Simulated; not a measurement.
# BaSnF6 (R-3): Ba_Sn, q = −2, part 2 of 2

Aim: the structure, spin and electronic states of Ba_Sn in BaSnF6 (R-3) with charge −2. The model is a cell of 64 host atoms with 1 Sn taken out and 1 Ba put in.

Plane-wave PAW DFT, PBEsol; relaxation and single points of a defect supercell at fixed charge in a uniform background.

So far: The starting structure; Relaxation, PBEsol.

**3. Levels and charges at this geometry**

Level of this step: plane-wave PAW DFT, PBEsol; single point of a charged defect supercell on the structure relaxed with PBEsol.

The relaxed structure is kept and the sampling changed to a 2×2×2 shifted mesh. This run also reports how far each state near the gap is spread.

The sampling is now a 2×2×2 shifted mesh.

Contents of qm2.point/input.yaml:

```yaml
crystal:
  checkpoint: "../qm2.relax.run"
  host: checkpoint
total_charge: -2
basis:
  ecutwfc: 420
  xc_grid: 2
hamiltonian:
  xc: pbesol
kpoints:
  mp_grid: { grid: [2, 2, 2], shift: [0.5, 0.5, 0.5] }
scf:
  occupations: { method: fermi_dirac, width: 0.01 }
  max_iter: 100
output:
  forces: true
  eigenvalues: true
  charged_corrections:
    epsilon: [2.44, 2.44, 2.55]
    static_epsilon: [10.54, 10.54, 10.08]
    defect_position: [0.75, 0.75, 0.75]
  eigenstates: { localisation: true }
  populations: true
  band_densities: [{ bands: [v1, v1] }, { bands: [c1, c1] }]
  write_density: true
  write_potential: true
  volumetric_format: npy
checkpoint:
  read: "../qm2.relax.run"
  write: "../qm2.point.run"
  compress: false
  write_wavefunctions: false
  write_every: 100000
```

The run is started by

```sh
> dft run input.yaml --threads 4 --pin off --max-ram 7536MiB --backend cpu --events-out ev --progress --plain --runs-dir out
```

Numbers of over 12 decimals in the logs are rounded to 6 here.

Log:

```text
[...]
crystal.checkpoint: the structure is that of <dir>, a `relax` run, at its step 8: its result, under pbesol at a charge of -2 e; 64 atoms read, 0 with a starting moment; crystal.structure_sha256 for this input is
[...]
Crystal: 64 atoms, lattice volume = 935.830 Å³
Basis set: ecut = 420 eV, 18341 PW (Γ), exchange–correlation on 144×144×144 points (8 copies of the dense FFT grid, shifted against one another)
Bands: 327, of which v1, the nominal top of the filled ones, is band 263 counted from 1 (262 counted from 0)
Symmetry: 1 space group operations
[...]
k-points: 4 of 8 (time reversal used)
[...]
SCF iter   4: F=-132884.395958 eV  HF=-132884.395958 eV  |F-HF|=5.15e-9  |Δ(HF+E_count)|=   1.63e-9  Δρ=1.14e-6  dr2=1.27e-8  ethr=1.90e-11  ⟨swp⟩=14.0  Hψ=10153  notcnv=0
SCF 1 converged in 4 iterations: F = -132884.395958 eV  dr2 = 1.27e-8
[...]
SCF converged after 4 iterations
Free energy (F): -132884.395958 eV
[...]
Internal energy: -132884.395958 eV  (E = F + TS)
E sigma→0 (E₀):  -132884.395958 eV
Fermi energy:    6.814249 eV
[...]
--- Forces (eV/Å), atoms counted from 1 ---
  atom   1  Ba     0.00099967    -0.00000570     0.00845728
  atom   2  Sn     0.00075621    -0.00073404     0.00010474
  [... 29 atoms left out ...]
  atom  32  F     -0.00027556     0.00013736    -0.00040004
  [... 14 atoms left out ...]
  atom  47  F      0.00008145    -0.00028047     0.00150633
  [... 4 atoms left out ...]
  atom  52  F      0.00022604     0.00005832    -0.00094500
  [... 5 atoms left out ...]
  atom  58  Ba    -0.00088863     0.00017717    -0.00042098
  atom  59  F      0.00111980    -0.00564901     0.00033351
  atom  60  F      0.00273793     0.00274425    -0.00009554
  atom  61  F      0.00411174    -0.00157255     0.00117500
  atom  62  F     -0.00418660    -0.00278822    -0.00014263
  atom  63  F     -0.00070098     0.00660608     0.00012021
  atom  64  F     -0.00450156     0.00131557    -0.00061529
  max |Σ_I F_I| component: 5.14e-6 eV/Å
[...]
F Makov-Payne    = n/a  (the rows are of the electrons' constant alone; dft place-levels tells what screens the charge)
[...]
--- Band table (eV) ---
[...]
[... further k-points left out ...]
--- Löwdin populations: 64 sites ---
  site symbol       q [e]
     0     Ba      8.1985
     1     Sn     12.0698
  [... 29 atoms left out ...]
    31      F      7.5737
  [... 14 atoms left out ...]
    46      F      7.5737
  [... 4 atoms left out ...]
    51      F      7.5737
  [... 5 atoms left out ...]
    57     Ba      8.1982
    58      F      7.7720
    59      F      7.7720
    60      F      7.7719
    61      F      7.7720
    62      F      7.7720
    63      F      7.7720
  spilling = 0.006172 (of n_electrons = 526.000000)
--- Band densities, each state counted as filled ---
  window                                       electrons  max residual (eV)  cut levels
  bands: [v1, v1]                               2.000000             1.6e-9           0
  bands: [c1, c1]                               2.000000             1.4e-4           0
```

Run time: 88 s. Hardware: 4 threads of Arm Neoverse V2, shared host; peak memory 5.1 GiB; 5.7 min of CPU time.

Under PBEsol at a 2×2×2 shifted mesh the largest force component on this structure is 0.01 eV/Å.

From eigenstates.tsv, first k-point; energies on the run's zero. The participation number counts the atoms that a state is spread over, of 64; bands count from 0.

| spin | band | energy (eV) | occupation | participation | largest share on | share |
| --- | --- | --- | --- | --- | --- | --- |
| both | 257 | 4.171 | 2.00 | 7.1 | F61 | 0.22 |
| both | 258 | 4.263 | 2.00 | 7.9 | F64 | 0.15 |
| both | 259 | 4.294 | 2.00 | 7.6 | F64 | 0.15 |
| both | 260 | 4.470 | 2.00 | 6.2 | F59 | 0.21 |
| both | 261 | 4.470 | 2.00 | 6.2 | F61 | 0.26 |
| both | 262 | 4.651 | 2.00 | 8.3 | F61 | 0.14 |
| both | 263 | 9.111 | 0.00 | 41.0 | Sn26 | 0.06 |
| both | 264 | 9.422 | 0.00 | 18.6 | Sn26 | 0.16 |
| both | 265 | 9.422 | 0.00 | 18.6 | Sn50 | 0.13 |
| both | 266 | 9.595 | 0.00 | 14.8 | Sn2 | 0.19 |
| both | 267 | 9.711 | 0.00 | 17.9 | Sn18 | 0.16 |

Under PBEsol at the first k-point of a 2×2×2 shifted mesh, the highest filled state is spread over 8 of 64 atoms, and the lowest empty one, 4.46 eV above it, is spread over 41 of 64 atoms.

Valence electrons by atom (Löwdin), nearest atoms first, with the excess over far atoms of the same element, which can also hold differences between inequivalent host sites (the log counts sites from 0):

| atom | distance from the centre (Å) | electrons | excess |
| --- | --- | --- | --- |
| Ba58 | 0.00 | 8.198 | - |
| F63 | 2.47 | 7.772 | 0.204 |
| F62 | 2.48 | 7.772 | 0.204 |
| F61 | 2.48 | 7.772 | 0.204 |
| F64 | 2.48 | 7.772 | 0.204 |
| F60 | 2.48 | 7.772 | 0.204 |
| F59 | 2.48 | 7.772 | 0.204 |
| F32 | 3.56 | 7.574 | 0.005 |

Smooth density of the highest filled band in the ac plane at fractional y = 0.750, through the centre, with atoms of Sn and F and Ba within 0.45 Å of it.

Ten steps, logarithmic in the rise over the least value, from '0' (0.00 Å⁻³) to '9' (0.37 Å⁻³), each cell a mean:
```
6421000000000000000000000115
9631000000000000000000002578
6420000000000000000001103797
1100000000000000000024432564
0000000000000000001115652121
0000000000000000013422552000
0000000000000000014652121000
0000000000000003422554000000
0000000000001338851232000000
0000000000013699851000000000
0000000000014685421000000000
0000000000012442000000000000
0000000000000110000000000000
0000000000000000000000000000
0000000000011000000000000010
0000000000000000000000000021
0000000000000000000000000000
0000000000000000000000000000
0000000000000000000000000000
0000000000000001100000000000
0110000000000001100000000000
0010000000000000000000000000
0000000000000000000000000000
2210000000000000000000000001
```
Columns run along a (9.9 Å), rows up along c (9.9 Å). Atoms in or near the plane, at fractional coordinates: Sn at (0.25, 0.25), Sn at (0.25, 0.75), F at (0.42, 0.86), F at (0.08, 0.64), Sn at (0.75, 0.25), F at (0.92, 0.36), F at (0.58, 0.13), Ba at (0.75, 0.75), F at (0.96, 0.90), F at (0.54, 0.60).

Smooth density of the lowest empty band in the ac plane at fractional y = 0.750, through the centre, with atoms of Sn and F and Ba within 0.45 Å of it.

Ten even steps from '_' (-4.30 × 1e-2 Å⁻³) to '@' (4.40 × 1e-2 Å⁻³), each cell a mean:
```
==========++++++++++++++++++++++++++++==================
++======++++++++++++==++++++++++++++++==============++++
++====++++++++++++++++**++++++++++++================++++
====++++++****##**++++%%**++++++++++====================
==++++++**##**++##**++++++==++++++======================
==++++++####::__==##**++++++============================
====++++**##--::**##**++++++==========================++
++++****++**######**++++++========================++++++
++++####++++****++++++++====++++==================++++++
++++++++==++++++++++++======++++++==============++++++++
++++++====++++++++==========++++================++++++++
++++++++++++++++++++==========================++++++++++
++++++++++++++++++++====================++++++++++++++++
++++++++++++++++++++======++++++++++++++++++++++==++++++
++++++++++++++++++++++++++++++++++++++++++++++++++##++++
++++++++++++******++++++++==++++++++++****####++++@@**++
++++++++****++++****++++++==++++++++**##**++****++++++==
++++++++****--..==**++++++++++++++++####::__==##**++++++
++====++++**==--++**++++++++====++++**##--::**##**++++++
++++++++++**********++++++++==++##**++**######**++++++++
++++++++++++++++++++++++++++++++%%%%++++****++++++++++++
++++====++++++++++++++++++++++++++++==++++++++++++++++++
++======++++++++++++++++++++++++++====++++++++==++++++++
========++++++++++++++++++++++++++++++++++==============
```
Columns run along a (9.9 Å), rows up along c (9.9 Å). Atoms in or near the plane, at fractional coordinates: Sn at (0.25, 0.25), Sn at (0.25, 0.75), F at (0.42, 0.86), F at (0.08, 0.64), Sn at (0.75, 0.25), F at (0.92, 0.36), F at (0.58, 0.13), Ba at (0.75, 0.75), F at (0.96, 0.90), F at (0.54, 0.60).

Electrostatic potential energy in the ac plane at fractional y = 0.750, through the centre, with atoms of Sn and F and Ba within 0.45 Å of it. With pseudopotentials it is smooth inside the atoms' cores, unlike the true potential.

Ten even steps from '0' (-30 eV) to '9' (13 eV), each cell a mean:
```
7999999999999999999999999986
2899999999976899999999999710
3999988888610399999887789600
8999865456511599998643468865
9998646864667999986200026899
9998569994689999984000016899
9987569974789999974000026899
9534645546899998986311268999
7102776678999832488666789999
8326998899999600289888999999
9999999999999722699999999999
9999999999999999999999999999
9999999999999999999999999999
9999999999999999999999999657
9999988888855899999888886002
9999865456633899998654564004
9998646864677999986468646669
9998569994689999985699946899
9987569974789999875699747899
9755645546899995246455468999
9535876678999970017766789999
9878998899999972158988999999
9999999999999998899999999999
9999999999999999999999999999
```
Columns run along a (9.9 Å; values clipped at the 3rd and 97th percentile), rows up along c (9.9 Å). Atoms in or near the plane, at fractional coordinates: Sn at (0.25, 0.25), Sn at (0.25, 0.75), F at (0.42, 0.86), F at (0.08, 0.64), Sn at (0.75, 0.25), F at (0.92, 0.36), F at (0.58, 0.13), Ba at (0.75, 0.75), F at (0.96, 0.90), F at (0.54, 0.60).

From the caveats of place-levels on the PBEsol run of this state at a 2×2×2 shifted mesh, each cut to its opening words:

- charge −2: it parts from the run at its places by a charge that spreads by about 2.4 Å along one vector (1.7 Å or more is wide), by its potential at epsilon [2.44, 2.44, [...]
- charge −2: its alignment with the host at atomic sites is doubtful: the mean over the far sites moves by -0.1476 eV from their farther parts to their nearer, more than [...]
- charge −2: the far atoms show a dipole or second moment of the defect's charge, for which the correction takes or leaves out 0.055 eV: further moments aren't read, and [...]

**4. Summary of results**

```json
{
  "charge": "−2",
  "total moment": "none, the run has no spin polarisation",
  "energy gained in the first finished relaxation of this state as set up": "13.19 eV, from the randomly displaced start",
  "largest displacement from the ideal sites": "0.52 Å",
  "neighbours of Ba58": "F 2.48, F 2.48, F 2.48, F 2.48, F 2.48, F 2.48 Å",
  "move of Ba58 off its site": "0.00 Å",
  "highest filled state at the first k-point": "spread over 8 of 64 atoms",
  "lowest empty state at the first k-point": "4.46 eV above it, spread over 41 of 64 atoms"
}
```

In words: At charge −2 the cell relaxes by 13.19 eV from its start (a figure that depends in part on that start) in its first finished relaxation; after the last one (PBEsol) atoms stand up to 0.52 Å from the ideal sites; at the first k-point the highest filled state is spread over 8 of 64 atoms and the lowest empty one lies 4.46 eV above it. place-levels (PBEsol) holds charge −2 at 0 μB, and puts (−1/−2) at 1.77 eV above the valence top, with a gap of 5.25 eV. The energy fell by 13.189 eV from the randomly displaced start; against the sites as typed, F61 ends farthest off, by 0.52 Å, once the mean shift is taken out. Against a neutral run at the same places, place-levels reads the difference in charge as wide (2.37 Å where it is widest against the cell, wide from 1.68 Å); the carrier so read can be that of either run. Limits: PBEsol makes the gap too small and tends to spread out bound carriers; spin–orbit coupling, which can matter with heavy atoms, is left out.

[Logs are printed without paths, hosts, clocks, repeated set-up lines and the standing remarks that a program may print on its own settings, such as how far it seeks lower states.]

[Hosts, paths, dates, database ids (printed as entryN), source tags and the programs' standing remarks are cut or masked in the printed files.]

[A defect's name tells the site on which it was built; relaxed atoms can leave that site.]

[For some hosts the program warned that the k-mesh of the response run may be too coarse for force constants and the static dielectric constant; such warnings are not shown here.]
